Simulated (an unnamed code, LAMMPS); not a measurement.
# Glassy 44SiO2-26Al2O3-15K2O-15CaO (mol %) (91 atoms): cost and accuracy of settings

Aim: see how far forces, energy, pressure and gap of glassy 44SiO2-26Al2O3-15K2O-15CaO (mol %) (91 atoms) move when the settings change, and what each change costs. A setting counts as converged where the r.m.s. difference of forces stays under 1 % of the r.m.s. force.

Program: the unnamed code. Level of theory: Kohn-Sham DFT, PBE, PAW (set soft_2), plane waves. Results are calculated unless marked as measured.

## Step 1: The structure

The cell holds 91 atoms: 12 Si, 14 Al, 8 K, 4 Ca and 53 O. Cell: a = 10.728 Å, b = 10.728 Å, c = 10.728 Å, α = 90.0°, β = 90.0°, γ = 90.0°. 91 atoms (12 Si, 14 Al, 8 K, 4 Ca, 53 O) placed at random at 2.68 g/cm³, melted at 4000 K for 10 ps at fixed volume with the Morse and Coulomb pair potential with partial charges (Pedone, Malavasi, Menziani, Cormack and Segre, J. Phys. Chem. B 110, 11780 (2006)). Quenched from 4000 K to 300 K at 25 K/ps and fixed volume, held 10 ps at zero pressure, then minimised at fixed cell.

Before any run, some limits are plain. The quench rate of 25 K/ps far exceeds what a furnace or splat quench reaches, so expect more defects and frozen-in strain than in a real sample. The network of bonds at the start is that of the classical potential that made the cell, and needn't be the one that DFT or experiment would give. Only the Γ point is sampled, in a cell whose shortest periodic width is 11 Å.

## Step 2: How the cell was made

A classical potential supplies the starting structure, since it reaches far longer times than DFT.

This step: classical MD, Morse and Coulomb pair potential with partial charges (Pedone, Malavasi, Menziani, Cormack and Segre, J. Phys. Chem. B 110, 11780 (2006)) (LAMMPS 22 Jul 2025 - Update 4).

File in.lmp:

```
# melt-quench of Si12Al14K8Ca4O53
units metal
atom_style charge
boundary p p p
region box block 0 10.8062 0 10.8062 0 10.8062
create_box 5 box
mass 1 28.0850   # Si
mass 2 26.9815   # Al
mass 3 39.0983   # K
mass 4 40.0780   # Ca
mass 5 15.9990   # O
create_atoms 1 random 12 589286 NULL overlap 1.5 maxtry 2000
create_atoms 2 random 14 589293 NULL overlap 1.5 maxtry 2000
create_atoms 3 random 8 589300 NULL overlap 1.5 maxtry 2000
create_atoms 4 random 4 589307 NULL overlap 1.5 maxtry 2000
create_atoms 5 random 53 589314 NULL overlap 1.5 maxtry 2000
pair_style hybrid/overlay pedone 5.5 coul/long 8.0
pair_coeff * * coul/long
pair_coeff 1 5 pedone 0.340554 2.006700 2.100000 1   # Si-O
pair_coeff 2 5 pedone 0.361581 1.900442 2.164818 0.9   # Al-O
pair_coeff 3 5 pedone 0.011612 2.062605 3.305308 5   # K-O
pair_coeff 4 5 pedone 0.030211 2.241334 2.923245 5   # Ca-O
pair_coeff 5 5 pedone 0.042395 1.379316 3.618701 22   # O-O
set type 1 charge 2.4
set type 2 charge 1.8
set type 3 charge 0.6
set type 4 charge 1.2
set type 5 charge -1.2
kspace_style pppm 1.0e-4
neigh_modify delay 0 every 1 check yes
thermo_style custom step time temp pe press density
thermo_modify norm yes
timestep 0.002
thermo 100
# [... 18 lines left out ...]
thermo 1666
fix md all npt temp 300 300 0.2 iso 0 0 2
run 5000 post no
unfix md
thermo 100
min_style cg
minimize 0 1e-3 2000 20000
write_dump all custom glass.dump id type xs ys zs modify sort id
```

On the command line:

```sh
lmp -in in.lmp -log none -nocite
```

Numbers of over 12 decimals in the logs are rounded to 6 here.

The log of the run:

```text
LAMMPS (22 Jul 2025 - Update 4)
Created orthogonal box = (0 0 0) to (10.8062 10.8062 10.8062)
Created 12 atoms
Created 14 atoms
Created 8 atoms
Created 4 atoms
Created 53 atoms
PPPM initialization ...
  G vector (1/distance) = 0.38322031
  grid = 12 12 12
  estimated relative force accuracy = 4.8726962e-05
   Step          Time           Temp          PotEng         Press         Density
         0   0              0             -3.3486472      630773.43      2.6789619
       100   0.2            0             -13.137369     -14779.487      2.6789619
       106   0.212          0             -13.153104     -19598.731      2.6789619
Minimization stats:
  Stopping criterion = energy tolerance
  Energy initial, next-to-last, final =
     -3.34864717798568  -13.1518307400216  -13.1531044876077
  Force two-norm initial, final = 269.46471 2.1738869
  Iterations, force evaluations = 106 150
   Step          Time           Temp          PotEng         Press         Density
         0   0              4000          -13.153104      19789.568      2.6789619
       500   1              2123.5976     -12.945367      15494.624      2.6789619
      1000   2              2041.4522     -12.965073      21897.054      2.6789619
[... 3 lines left out ...]
      1666   3.332          4005.1434     -12.50957       71397.463      2.6789619
      2499   4.998          4102.9902     -12.619395      43502.342      2.6789619
      3332   6.664          3391.7717     -12.651395      63062.439      2.6789619
      4165   8.33           4130.3599     -12.690661      34677.685      2.6789619
      4998   9.996          3787.1196     -12.64493       36904.36       2.6789619
[... 2 lines left out ...]
   Step          Time           Temp          PotEng         Press         Density
[... 12 lines left out ...]
   Step          Time           Temp          PotEng         Press         Density
[... 3 lines left out ...]
     84966   169.932        264.17065     -13.289071     -9819.4454      2.7198483
     85000   170            250.82661     -13.285845      3207.305       2.7376906
   Step          Time           Temp          PotEng         Press         Density
     85000   170            250.82661     -13.285846      3207.0307      2.7376906
     85017   170.034        250.82661     -13.327631     -3444.9781      2.7376906
Minimization stats:
  Stopping criterion = linesearch alpha is zero
  Energy initial, next-to-last, final =
      -13.285845534219  -13.3276308907442  -13.3276308907442
  Force two-norm initial, final = 11.965068 0.4871882
  Iterations, force evaluations = 17 67
```

## Step 3: Plane-wave single point

The first run fixes the reference, at a cutoff of 420 eV.

File input.yaml:

```yaml
crystal:
  lattice:
    - [10.72837, 0.0, 0.0]
    - [0.0, 10.72837, 0.0]
    - [0.0, 0.0, 10.72837]
  atoms:
    - { symbol: Si, position: [0.75424, 0.94328, 0.41894] }
    - { symbol: Si, position: [0.40684, 0.68979, 0.11791] }
    - { symbol: Si, position: [0.65031, 0.70459, 0.29351] }
    - { symbol: Si, position: [0.23099, 0.1676, 0.5907] }
    - { symbol: Si, position: [0.19665, 0.69746, 0.77035] }
    - { symbol: Si, position: [0.54456, 0.79914, 0.89134] }
    - { symbol: Si, position: [0.52543, 0.12792, 0.09518] }
    - { symbol: Si, position: [0.62166, 0.3663, 0.93613] }
    - { symbol: Si, position: [0.13231, 0.65732, 0.22592] }
    - { symbol: Si, position: [0.4289, 0.38057, 0.50892] }
    - { symbol: Si, position: [0.79833, 0.04188, 0.0282] }
    - { symbol: Si, position: [0.12145, 0.40316, 0.06399] }
    - { symbol: Al, position: [0.74301, 0.54159, 0.50911] }
    - { symbol: Al, position: [0.81233, 0.38673, 0.71239] }
    - { symbol: Al, position: [0.36548, 0.49111, 0.91245] }
    - { symbol: Al, position: [0.96403, 0.90223, 0.20564] }
    - { symbol: Al, position: [0.56402, 0.57304, 0.69242] }
    - { symbol: Al, position: [0.79354, 0.75717, 0.62266] }
    - { symbol: Al, position: [0.82719, 0.36306, 0.31654] }
    - { symbol: Al, position: [0.60363, 0.19713, 0.36446] }
    - { symbol: Al, position: [0.9378, 0.63226, 0.842] }
    - { symbol: Al, position: [0.85139, 0.49154, 0.06549] }
    - { symbol: Al, position: [0.96971, 0.29271, 0.50956] }
    - { symbol: Al, position: [0.79801, 0.761, 0.04655] }
    - { symbol: Al, position: [0.03868, 0.59461, 0.51716] }
    - { symbol: Al, position: [0.00535, 0.17284, 0.20633] }
    - { symbol: K, position: [0.08177, 0.92488, 0.4795] }
    - { symbol: K, position: [0.35792, 0.67493, 0.45071] }
    - { symbol: K, position: [0.30249, 0.0244, 0.28489] }
    - { symbol: K, position: [0.99346, 0.95945, 0.7404] }
    - { symbol: K, position: [0.15217, 0.40351, 0.73361] }
    - { symbol: K, position: [0.68301, 0.10201, 0.69104] }
    - { symbol: K, position: [0.49207, 0.89252, 0.56944] }
    - { symbol: K, position: [0.19375, 0.90018, 0.01909] }
    - { symbol: Ca, position: [0.17666, 0.37022, 0.34879] }
    - { symbol: Ca, position: [0.34243, 0.02326, 0.82881] }
    - { symbol: Ca, position: [0.94539, 0.23295, 0.86836] }
    - { symbol: Ca, position: [0.54012, 0.4389, 0.21166] }
    - { symbol: O, position: [0.12971, 0.66442, 0.63587] }
    - { symbol: O, position: [0.31466, 0.29571, 0.56619] }
    - { symbol: O, position: [0.43222, 0.78035, 0.00333] }
    - { symbol: O, position: [0.8015, 0.90258, 0.55505] }
    - { symbol: O, position: [0.8211, 0.40223, 0.47186] }
    - { symbol: O, position: [0.6624, 0.57671, 0.37036] }
    - { symbol: O, position: [0.73241, 0.32146, 0.84685] }
    - { symbol: O, position: [0.87098, 0.93732, 0.32942] }
    - { symbol: O, position: [0.52606, 0.91658, 0.80664] }
    - { symbol: O, position: [0.65895, 0.05384, 0.0798] }
    - { symbol: O, position: [0.40834, 0.06672, 0.03341] }
    - { symbol: O, position: [0.11849, 0.63634, 0.37328] }
    - { symbol: O, position: [0.8866, 0.14942, 0.09598] }
    - { symbol: O, position: [0.23146, 0.40186, 0.96532] }
    - { symbol: O, position: [0.45788, 0.49996, 0.59115] }
    - { symbol: O, position: [0.90165, 0.26262, 0.655] }
    - { symbol: O, position: [0.12085, 0.28227, 0.15598] }
    - { symbol: O, position: [0.68385, 0.07131, 0.42142] }
    - { symbol: O, position: [0.51447, 0.69528, 0.22338] }
    - { symbol: O, position: [0.50557, 0.42324, 0.86069] }
    - { symbol: O, position: [0.65657, 0.83371, 0.37144] }
    - { symbol: O, position: [0.8633, 0.74624, 0.76] }
    - { symbol: O, position: [0.75461, 0.71518, 0.19307] }
    - { symbol: O, position: [0.08856, 0.6798, 0.8727] }
    - { symbol: O, position: [0.10717, 0.18874, 0.51011] }
    - { symbol: O, position: [0.1345, 0.5241, 0.15606] }
    - { symbol: O, position: [0.69218, 0.45763, 0.03335] }
    - { symbol: O, position: [0.54476, 0.67228, 0.81378] }
    - { symbol: O, position: [0.38282, 0.42683, 0.37123] }
    - { symbol: O, position: [0.19457, 0.15337, 0.73412] }
    - { symbol: O, position: [0.03922, 0.76347, 0.18904] }
    - { symbol: O, position: [0.86811, 0.91137, 0.07308] }
    - { symbol: O, position: [0.8816, 0.46806, 0.21724] }
    - { symbol: O, position: [0.05722, 0.43509, 0.51245] }
    - { symbol: O, position: [0.07049, 0.02475, 0.21174] }
    - { symbol: O, position: [0.2404, 0.83701, 0.77243] }
    - { symbol: O, position: [0.69138, 0.2989, 0.27767] }
    - { symbol: O, position: [0.69559, 0.47964, 0.65912] }
    - { symbol: O, position: [0.66823, 0.80223, 0.97019] }
    - { symbol: O, position: [0.92173, 0.49367, 0.7632] }
    [... 7 atom lines left out ...]
    - { symbol: O, position: [0.50108, 0.15129, 0.24247] }
    - { symbol: O, position: [0.41068, 0.55172, 0.06175] }
    - { symbol: O, position: [0.86968, 0.63086, 0.98837] }
    - { symbol: O, position: [0.30374, 0.05072, 0.54094] }
    - { symbol: O, position: [0.98533, 0.40254, 0.00141] }
    - { symbol: O, position: [0.94674, 0.25004, 0.33784] }
kpoints:
  mp_grid: { grid: [1, 1, 1] }
hamiltonian:
  xc: pbe
scf:
  occupations: { method: fermi_dirac, width: 0.025 }
output:
  forces: true
  stress: true
  populations: intrinsic
  dos:
    method: { smearing: { sigma: 0.08 } }
    de: 0.1
    projected: { site_lists: { Al: [Al], Ca: [Ca], K: [K], O: [O], Si: [Si] } }
  eigenvalues: true
  write_density: true
  write_potential: true
  volumetric_format: npy
```

On the command line:

```sh
dft run input.yaml --threads 4 --pin off --max-ram 8192MiB --backend cpu --events-out ev --progress --plain --runs-dir out
```

The log of the run:

```text
Engine: dft, aarch64-unknown-linux-gnu
Pseudopotentials: kind: paw
Pseudopotential: Si, paw, valence charge 4, recommended cutoff 420 eV (normal), Si.paw
Pseudopotential: Al, paw, valence charge 3, recommended cutoff 420 eV (normal), Al.paw
Pseudopotential: K, paw, valence charge 9, recommended cutoff 420 eV (normal), K.paw
Pseudopotential: Ca, paw, valence charge 10, recommended cutoff 420 eV (normal), Ca.paw
Pseudopotential: O, paw, valence charge 6, recommended cutoff 420 eV (normal), O.paw
[... 5 lines on functional and potentials left out ...]
Crystal: 91 atoms, lattice volume = 1234.813 Å³
Basis set: ecut = 420 eV, 24111 PW (Γ), exchange–correlation on 144×144×144 points (8 copies of the dense FFT grid, shifted against one another)
Bands: 351, of which v1, the nominal top of the filled ones, is band 260 counted from 1 (259 counted from 0)
Symmetry: 1 space group operations
Space group: P1 (ITA 1), of the structure as read, at distance tolerance 1.1e-4 Å
k-points: 1
[... 11 lines on functional and potentials left out ...]
Initial density: superposition of atomic densities (neutral atoms: chi_scale 0, normalization atom), corrected by the library's trained network
Initial wavefunctions: pseudopotential atomic-orbital guess
Functional: x = pbe(κ = 0.804, μ = 0.219515), c = pbe(β = 0.066725)
SCF iter   1: F=—  HF=-64909.970780 eV  |F-HF|=—  |Δ(HF+E_count)|=         —  Δρ=1.91e-3  dr2=6.45e-2  ethr=1.77e-3  ⟨swp⟩=7.0  Hψ=1676  notcnv=0  defer=72
preconditioner: auto → Resta (q_TF=auto, 2.362 Å⁻¹)  ε∞=3.3  [insulator: Δε(μ)=3.361 eV  Ē_g=15.519 eV  σ=0.025 eV  W_gap=1.00  n_scr=256 (ndim 8)  ℏωp=23.5 eV  f_vac=0.096  D(μ)=0.00/eV (n_scr^D=0)  ε∞_Penn≈3.3]
SCF iter   2: F=—  HF=-64909.970430 eV  |F-HF|=—  |Δ(HF+E_count)|=   3.50e-4  Δρ=1.07e-3  dr2=1.81e-2  ethr=1.24e-5  ⟨swp⟩=2.0  Hψ=655  notcnv=0  defer=87
SCF iter   3: F=—  HF=-64909.972321 eV  |F-HF|=—  |Δ(HF+E_count)|=   1.89e-3  Δρ=4.78e-4  dr2=5.23e-3  ethr=3.48e-6  ⟨swp⟩=2.0  Hψ=427  notcnv=0  defer=87
SCF iter   4: F=—  HF=-64909.972362 eV  |F-HF|=—  |Δ(HF+E_count)|=   4.03e-5  Δρ=1.56e-4  dr2=3.92e-4  ethr=1.01e-6  ⟨swp⟩=2.0  Hψ=463  notcnv=0  defer=87
SCF iter   5: F=—  HF=-64909.972411 eV  |F-HF|=—  |Δ(HF+E_count)|=   4.90e-5  Δρ=9.38e-5  dr2=1.06e-4  ethr=7.53e-8  ⟨swp⟩=2.0  Hψ=461  notcnv=0  defer=87
SCF iter   6: F=—  HF=-64909.972445 eV  |F-HF|=—  |Δ(HF+E_count)|=   3.39e-5  Δρ=4.09e-5  dr2=1.98e-5  ethr=2.04e-8  ⟨swp⟩=2.0  Hψ=469  notcnv=0  defer=87
SCF iter   7: F=—  HF=-64909.974290 eV  |F-HF|=—  |Δ(HF+E_count)|=   1.84e-3  Δρ=1.21e-5  dr2=1.93e-6  ethr=3.80e-9  ⟨swp⟩=2.0  Hψ=609  notcnv=0  defer=87
SCF iter   8: F=—  HF=-64909.974291 eV  |F-HF|=—  |Δ(HF+E_count)|=   1.88e-6  Δρ=9.07e-6  dr2=8.61e-7  ethr=3.71e-10  ⟨swp⟩=2.0  Hψ=512  notcnv=0  defer=87
SCF iter   9: F=-64909.974291 eV  HF=-64909.974291 eV  |F-HF|=3.52e-8  |Δ(HF+E_count)|=   3.56e-8  Δρ=1.91e-6  dr2=4.44e-8  ethr=1.92e-11  ⟨swp⟩=18.0  Hψ=3278  notcnv=0
SCF 1 converged in 9 iterations: F = -64909.974291 eV  dr2 = 4.44e-8
  greatest PAW one-centre occupation: 0.995 electrons in one spin orbital (limit 2), on the Ca atom at site 34 (counted from 0), in its partial waves of l = 0
SCF converged after 9 iterations
Free energy (F): -64909.974291 eV
Harris-Foulkes:  -64909.974291 eV  (|F-HF|=3.52e-8)
Internal energy: -64909.974291 eV  (E = F + TS)
E sigma→0 (E₀):  -64909.974291 eV
Fermi energy:    6.314678 eV
--- Per-component energies (eV) ---
  E_band       = -2372.639824
  E_kinetic    = 13546.766827
  E_local      = -32491.486245  (includes V_loc(G=0)·N_el)
  E_nonlocal   = 3342.118476
  E_hartree    = 11905.380250
  E_xc         = -6836.144708
  E_vxc        = -8060.428534  (∫ρ·V_xc dr)
  E_paw        = -30814.379844  (= ΣΔE_a)
  E_vpaw       = -2520.498366  (= ΣTr[D̂ρ^β])
  E_aug_tail   = 0.135090  (compensation charges beyond the density's cutoff)
  E_ewald      = -23562.364137
  E_smearing   = -0.000000  (= −TS)
  E_closure    = -0.000000  (closes the sum)
  Σ components = -64909.974291   (vs F -64909.974291, Δ=0.00e0)
--- Forces (eV/Å), atoms counted from 1 ---
  atom   1  Si     0.02610574    -1.62778519    -1.14336814
  atom   2  Si     0.60371920    -0.65427260    -0.98245655
  atom   3  Si     0.67185904     0.45235785    -0.04850216
  atom   4  Si     0.79122675     0.38108765    -0.08323897
  atom   5  Si    -0.90354450    -0.66225436    -0.04097888
  atom   6  Si     0.13182089    -1.19221182     0.77244522
  atom   7  Si     1.28667297     0.24825725    -0.32493226
  atom   8  Si     0.42531498    -0.12825926     0.88703050
  atom   9  Si     0.91929975    -0.70467670     0.15033129
  atom  10  Si    -0.56659747    -0.85606056    -0.97787664
  atom  11  Si     0.05995350     1.34396146     1.74907430
  atom  12  Si    -0.36437241     0.24548888    -0.03534576
  atom  13  Al     0.33651376     1.05090261     0.41283062
  atom  14  Al    -0.25205110     1.25196265     0.28030739
[...]
atom  90  O     -0.89143042    -0.16342270    -1.04383831
  atom  91  O      0.69176704    -0.38522581     1.24098850
  max |Σ_I F_I| component: 1.17e-4 eV/Å
--- Stress (GPa, compression-positive) ---
        6.202217      -0.578517       0.944681
       -0.578514       7.476281      -0.747278
        0.944692      -0.747271       8.185637
  P = ⅓ Tr σ = 7.2880 GPa (72.880 kbar)
--- Band table (eV) ---
  k-point 0: bands = ["-34.8635", "-34.5195", "-34.2884", "-34.2759", [... 335 levels ...], "13.7198", "13.7932", "13.8495", "13.9076", "13.9591", "13.9936", "13.9983", "14.0936", "14.0981", "14.1357", "14.1708", "14.2326"]
--- intrinsic populations: 91 sites ---
  site symbol       q [e]
     0     Si      2.2912
     1     Si      2.3052
     2     Si      2.2909
[...]
90      O      6.9505
  spilling = -0.000000 (of n_electrons = 520.000000)
```

Wall time 65 s (4 threads of Arm Neoverse N1, shared host); peak memory 1.5 GiB.

Reading the cycles: dr2 is the Hartree energy of the density residual (eV), the measure of convergence; HF is the Harris–Foulkes estimate of the energy, which meets the free energy F at convergence.

Numbers from this run:

```
free energy                                      : -64909.9743 eV
free energy per atom                             : -713.2964 eV/atom
SCF cycles                                       : 9
pressure                                         : 7.288 GPa
r.m.s. force component                           : 0.786 eV/Å
longest force                                    : 3.288 eV/Å
Fermi energy                                     : 6.315 eV
gap (highest filled to lowest empty level) : 3.278 eV
```

The r.m.s. force component of 0.79 eV/Å and the pressure of 7.3 GPa set the scale for the differences below.

(Continued in part 2 of 3.)

[Logs are printed without paths, hosts, clocks, repeated set-up lines and the standing remarks that a program may print on its own settings, such as how far it seeks lower states.]

[Hosts, paths, dates, database ids (printed as entryN), source tags and the programs' standing remarks are cut or masked in the printed files.]
